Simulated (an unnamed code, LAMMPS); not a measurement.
**What do other settings change for glassy 59SiO2-21CaO-14ZnO-7Cr2O3 (mol %) (81 atoms)?**

Density of this cell: 3.02 g/cm³. The cell holds 81 atoms: 17 Si, 6 Ca, 4 Zn, 4 Cr and 50 O. Its edges and angles: a = 10.304 Å, b = 10.304 Å, c = 10.304 Å, α = 90.0°, β = 90.0°, γ = 90.0°. 81 atoms (17 Si, 6 Ca, 4 Zn, 4 Cr, 50 O) placed at random at 2.92 g/cm³, melted at 4000 K for 10 ps at fixed volume with the Morse and Coulomb pair potential with partial charges (Pedone, Malavasi, Menziani, Cormack and Segre, J. Phys. Chem. B 110, 11780 (2006)). Quenched from 4000 K to 300 K at 20 K/ps and fixed volume, held 10 ps at zero pressure.

Geometry: as in the input.

Reference run: Kohn-Sham DFT, PBE, PAW (set soft_2), plane waves (unnamed code), cutoff 420 eV, Γ point, fermi-dirac smearing of 0.05 eV, spin polarised, started with 3 moments up and 1 down in a pattern of our own, ending at 6.1 μB in the cell.

| Quantity | Value |
| --- | --- |
| r.m.s. force component | 1.456 eV/Å |
| pressure | 4.419 GPa |
| spacing of highest filled and lowest empty level | 0.2736 eV |
| SCF cycles | 33 |
| time | 37 s on 8 threads of Arm Neoverse V2, shared host |

Variants, in no order:
A. support functions medium, spacing 0.375 Å
B. support functions medium, spacing 0.45 Å
C. support functions low

**Question.** Rank the variants by how far their forces lie from the reference's, least first.

C, A, B.

```csv
variant,"Δ force, r.m.s. (meV/Å)",share of r.m.s. force (%)
C. support functions low,0.923,0.0634
"A. support functions medium, spacing 0.375 Å",178,12.2
"B. support functions medium, spacing 0.45 Å",3816,262
```

The run was spin polarised, started with 3 moments up and 1 down in a pattern of our own, ending at 6.1 μB in the cell; that starting order needn't be the real material's, and it bears on forces, charges and levels. Without a Hubbard term or exact exchange, open shells on Cr are likely too delocalised.

[Logs are printed without paths, hosts, clocks, repeated set-up lines and the standing remarks that a program may print on its own settings, such as how far it seeks lower states.]

[Hosts, paths, dates, database ids (printed as entryN), source tags and the programs' standing remarks are cut or masked in the printed files.]
